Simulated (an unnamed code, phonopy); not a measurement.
# Grüneisen parameters and expansion of CaF2 (Fluorite, Fm-3m), part 5 of 5

Which modes of CaF2 (Fluorite) drive its thermal expansion?

What experiment has found for this phase:
- heat capacity C_P per formula unit 68.7 J/mol/K near room temperature (given in “High-Throughput Prediction of Finite-Temperature Properties using the Quasi-Harmonic Approximation”, 2016, arXiv:1603.06924)

unnamed code; DFT LDA, scalar-relativistic, plane waves, PAW.

So far. Step 14 (Single point at a scaled cell, V/V0 1.05): The run ends at a pressure of -4.43 GPa. Step 15 (Phonons, V/V0 1.05): No mode is imaginary beyond numerical noise at the solved wavevectors. The highest zone-centre mode (no LO–TO term) moved by -7.8 % for a volume change of +5.0 %.

## Step 16: Mode Grüneisen parameters

This step: DFT LDA, scalar-relativistic, plane waves, PAW (phonopy 4.10.0).

Numbers from this step:

* share of modes with a negative Grüneisen parameter: 0

Mean Grüneisen, by row:

| T (K) | heat-capacity-weighted mean | root mean square |
| --- | --- | --- |
| 50 | 1.394 | 1.555 |
| 100 | 1.675 | 1.794 |
| 200 | 1.728 | 1.822 |
| 300 | 1.731 | 1.82 |
| 500 | 1.731 | 1.818 |
| 800 | 1.73 | 1.817 |

Mean mode Grueneisen parameter against wavenumber:

| wavenumber (cm⁻¹) | mean mode Grueneisen parameter |
| --- | --- |
| 8 | - |
| 24 | 0.84 |
| 40 | 1.06 |
| 57 | 1.01 |
| 73 | 0.878 |
| 89 | 0.982 |
| 105 | 1.07 |
| 121 | 1.03 |
| 137 | 0.964 |
| 154 | 1.05 |
| 170 | 1.83 |
| 186 | 1.74 |
| 202 | 2 |
| 218 | 2.08 |
| 234 | 2.04 |
| 251 | 2.04 |
| 267 | 2.13 |
| 283 | 2.1 |
| 299 | 1.87 |
| 315 | 1.87 |
| 332 | 1.76 |
| 348 | 1.65 |
| 364 | 1.67 |
| 380 | 1.34 |
| 396 | 1.33 |
| 412 | 1.25 |
| 428 | 1.2 |
| 445 | 1.18 |
| 461 | 1.16 |
| 477 | 1.16 |

Volume series, by row:

| V/V0 | V (Å³/atom) | pressure (GPa) | E - E0 (meV/atom) | gap (eV) | zero-point energy (meV/atom) | lowest on the path (cm⁻¹) | highest at Gamma without the LO-TO term (cm⁻¹) |
| --- | --- | --- | --- | --- | --- | --- | --- |
| 0.97 | 12.21 | 3.304 | 3.863 | 7.573 | 52.66 | 0 | 356.1 |
| 0.985 | 12.4 | 1.58 | 1.001 | 7.476 | 51.32 | 0 | 347.4 |
| 1 | 12.59 | -0.003 | 0 | 7.381 | 50 | 0 | 338.9 |
| 1.015 | 12.78 | -1.461 | 0.952 | 7.289 | 48.71 | 0 | 330.8 |
| 1.03 | 12.97 | -2.803 | 3.541 | 7.2 | 47.45 | 0 | 322.8 |
| 1.05 | 13.22 | -4.425 | 9.112 | 7.083 | 45.81 | 0 | 312.6 |

Optical frequency at Gamma without the LO-TO term against V/V0:

| V/V0 | mode 4 (cm⁻¹) | mode 7 (cm⁻¹) |
| --- | --- | --- |
| 0.9700 | 299 | 356 |
| 0.9850 | 288 | 347 |
| 1.0000 | 278 | 339 |
| 1.0150 | 267 | 331 |
| 1.0300 | 256 | 323 |
| 1.0500 | 243 | 313 |

Grüneisen at points, by row:

| point | branch | frequency (cm⁻¹) | mode Grüneisen parameter |
| --- | --- | --- | --- |
| Γ | 4 | 277.5 | 2.58 |
| Γ | 6 | 338.9 | 1.64 |
| Γ | 9 | 486.6 | 1.15 |
| X | 1 | 158.2 | 3.56 |
| X | 2 | 197.2 | 1.09 |
| X | 4 | 201.2 | 2.74 |
| X | 6 | 334.3 | 1.22 |
| X | 7 | 350.2 | 1.94 |
| X | 9 | 405.3 | 1.27 |
| U | 1 | 168.8 | 3.23 |
| U | 2 | 184.8 | 0.97 |
| U | 3 | 226 | 2.22 |
| U | 4 | 228.3 | 2.36 |
| U | 5 | 247.3 | 1.31 |
| U | 6 | 301.7 | 1.44 |
| U | 7 | 338.9 | 2.06 |
| U | 8 | 344.7 | 1.69 |
| U | 9 | 394.3 | 1.35 |
| K | 1 | 168.8 | 3.23 |
| K | 2 | 184.8 | 0.97 |
| K | 3 | 226 | 2.22 |
| K | 4 | 228.3 | 2.36 |
| K | 5 | 247.3 | 1.31 |
| K | 6 | 301.7 | 1.44 |
| K | 7 | 338.9 | 2.06 |
| K | 8 | 344.7 | 1.69 |
| K | 9 | 394.3 | 1.35 |
| L | 1 | 146.1 | 0.49 |
| L | 3 | 274.9 | 2.72 |
| L | 4 | 293.7 | 1.83 |
| L | 6 | 301.4 | 2.47 |
| L | 8 | 349.5 | 1.37 |
| L | 9 | 354.1 | 0.59 |
| W | 1 | 175 | 3.14 |
| W | 2 | 187.2 | 2.98 |
| W | 3 | 206.2 | 1.32 |
| W | 4 | 263.6 | 0.68 |
| W | 6 | 295 | 2.49 |
| W | 8 | 364.8 | 1.74 |
| W | 9 | 389.6 | 1.35 |

## Step 17: Free-energy fit

This step gave:

| Property | Result |
| --- | --- |
| volume expansion coefficient at 300 K | 57.16 1e-6/K |
| isothermal bulk modulus at 300 K | 88.97 GPa |
| C_P at 300 K | 22.45 J/mol-atom/K |
| Grüneisen parameter at 300 K | 1.808 |

The energy (each curve on its own zero) by volume; values in meV/atom:

| volume (Å³/atom) | static | F at 0 K | F at 300 K | F at 900 K |
| --- | --- | --- | --- | --- |
| 12.212 | 3.86 | 7.2 | 9.75 | 19.5 |
| 12.401 | 1 | 3 | 4.61 | 10.7 |
| 12.590 | 0 | 0.67 | 1.31 | 3.56 |
| 12.779 | 0.95 | 0.34 | -0.05 | -1.66 |
| 12.967 | 3.54 | 1.66 | 0.21 | -5.34 |
| 13.219 | 9.11 | 5.6 | 2.65 | -8.26 |

Phonopy-qha, vinet fit of F(V) at each temperature; no electronic free energy. Qha vinet, by row:

| T (K) | fitted volume (Å³/atom) | alpha_V (1e-6/K) | B_T (GPa) | C_P (J/mol-atom/K) | Grueneisen |
| --- | --- | --- | --- | --- | --- |
| 75 | 12.73 | 12.84 | 97.05 | 5.554 | 1.696 |
| 100 | 12.73 | 21.86 | 96.52 | 9.307 | 1.727 |
| 125 | 12.74 | 30 | 95.81 | 12.59 | 1.753 |
| 150 | 12.75 | 36.65 | 94.99 | 15.22 | 1.769 |
| 175 | 12.76 | 41.94 | 94.09 | 17.25 | 1.779 |
| 200 | 12.78 | 46.17 | 93.13 | 18.82 | 1.787 |
| 225 | 12.79 | 49.62 | 92.13 | 20.04 | 1.793 |
| 250 | 12.81 | 52.5 | 91.1 | 21.02 | 1.798 |
| 275 | 12.83 | 54.98 | 90.05 | 21.8 | 1.803 |
| 300 | 12.85 | 57.16 | 88.97 | 22.45 | 1.808 |
| 325 | 12.86 | 59.13 | 87.88 | 22.98 | 1.813 |
| 350 | 12.88 | 60.93 | 86.78 | 23.45 | 1.818 |
| 375 | 12.9 | 62.63 | 85.66 | 23.85 | 1.824 |
| 400 | 12.92 | 64.25 | 84.53 | 24.2 | 1.83 |
| 425 | 12.95 | 65.82 | 83.38 | 24.52 | 1.835 |
| 450 | 12.97 | 67.35 | 82.23 | 24.81 | 1.841 |
| 475 | 12.99 | 68.86 | 81.07 | 25.07 | 1.847 |
| 500 | 13.01 | 70.37 | 79.89 | 25.32 | 1.854 |
| 525 | 13.03 | 71.89 | 78.71 | 25.56 | 1.86 |
| 550 | 13.06 | 73.42 | 77.52 | 25.79 | 1.867 |
| 575 | 13.08 | 74.97 | 76.32 | 26.01 | 1.873 |

The volume expansion coefficient, phonopy-qha, Vinet by temperature:

| temperature (K) | volume expansion coefficient, phonopy-qha, Vinet (1e-6/K) |
| --- | --- |
| 75 | 12.8 |
| 100 | 21.9 |
| 125 | 30 |
| 150 | 36.6 |
| 175 | 41.9 |
| 200 | 46.2 |
| 225 | 49.6 |
| 250 | 52.5 |
| 275 | 55.0 |
| 300 | 57.2 |
| 325 | 59.1 |
| 350 | 60.9 |
| 375 | 62.6 |
| 400 | 64.2 |
| 425 | 65.8 |
| 450 | 67.3 |
| 475 | 68.9 |
| 500 | 70.4 |
| 525 | 71.9 |
| 550 | 73.4 |
| 575 | 75.0 |

The fit gives a volume expansion of 57.2 × 10⁻⁶/K at 300 K.

## Step 18: Outcome

| Property | Result |
| --- | --- |
| volume expansion coefficient at 300 K | 57.16 1e-6/K |
| isothermal bulk modulus at 300 K | 88.97 GPa |
| C_P at 300 K | 22.45 J/mol-atom/K |
| Grüneisen parameter at 300 K | 1.808 |
| mean mode Grüneisen parameter at 300 K | 1.73 |

In words: Near room temperature CaF2 (Fluorite) expands by 57.2 × 10⁻⁶/K in volume by LDA, with C_P = 22.4 J/(mol K) per mole of atoms and B_T = 89.0 GPa. The table stops at 575 K because beyond it the fitted volume comes within 1 % of the largest computed cell, where the fit loses its support. C_P at room temperature is 90 % of the classical 3R an atom, so the stiffest modes are still partly frozen out. A measured heat capacity per formula unit near room temperature is 68.7 J/mol/K (arXiv:1603.06924); the calculated 67.3 J/mol/K differs by -2 %. The heat-capacity-weighted Grüneisen parameter goes from 1.39 at 50 K to 1.73 at 800 K. Weighting γ by the density of states and each mode's heat capacity at 300 K, modes below 160 cm⁻¹ give about 8 % of the sum of γC that drives the expansion, those up to 320 cm⁻¹ 69 % and the rest 23 %. Among the labelled points γ is largest for branch 1 at X (158 cm⁻¹, 3.6) and smallest for branch 1 at L (146 cm⁻¹, 0.49). The interpolation has no quadrupole term, so branches near the zone centre are less sure, since this crystal has sites that are not centres of inversion. The PAW files were made for PBE and are used here under another functional, for which the program regenerates the frozen cores.

Measured cost of this study's runs, whether or not they are used above (unnamed code, LDA, CaF2, 3 atoms, cutoff 420 eV), all on 8 threads of Arm Neoverse V1, shared host:

| run | k-mesh | q-mesh | runs | wall time |
| --- | --- | --- | --- | --- |
| SCF | 6×6×6 | – | 1 | 0.8 s |
| cell relaxation | 8×8×8 | – | 2 | 0.79 to 1.8 s each |
| DFPT phonons | 8×8×8 | 4×4×4 | 6 | 40 to 44 s each |
| SCF | 8×8×8 | – | 5 | 0.32 to 0.86 s each |

[Hosts, paths, dates, database ids (printed as entryN), source tags and the programs' standing remarks are cut or masked in the printed files.]

[A step with changed settings may run another functional than the one named; its input shows which.]

[Of the runs on displaced cells, only some may be shown.]
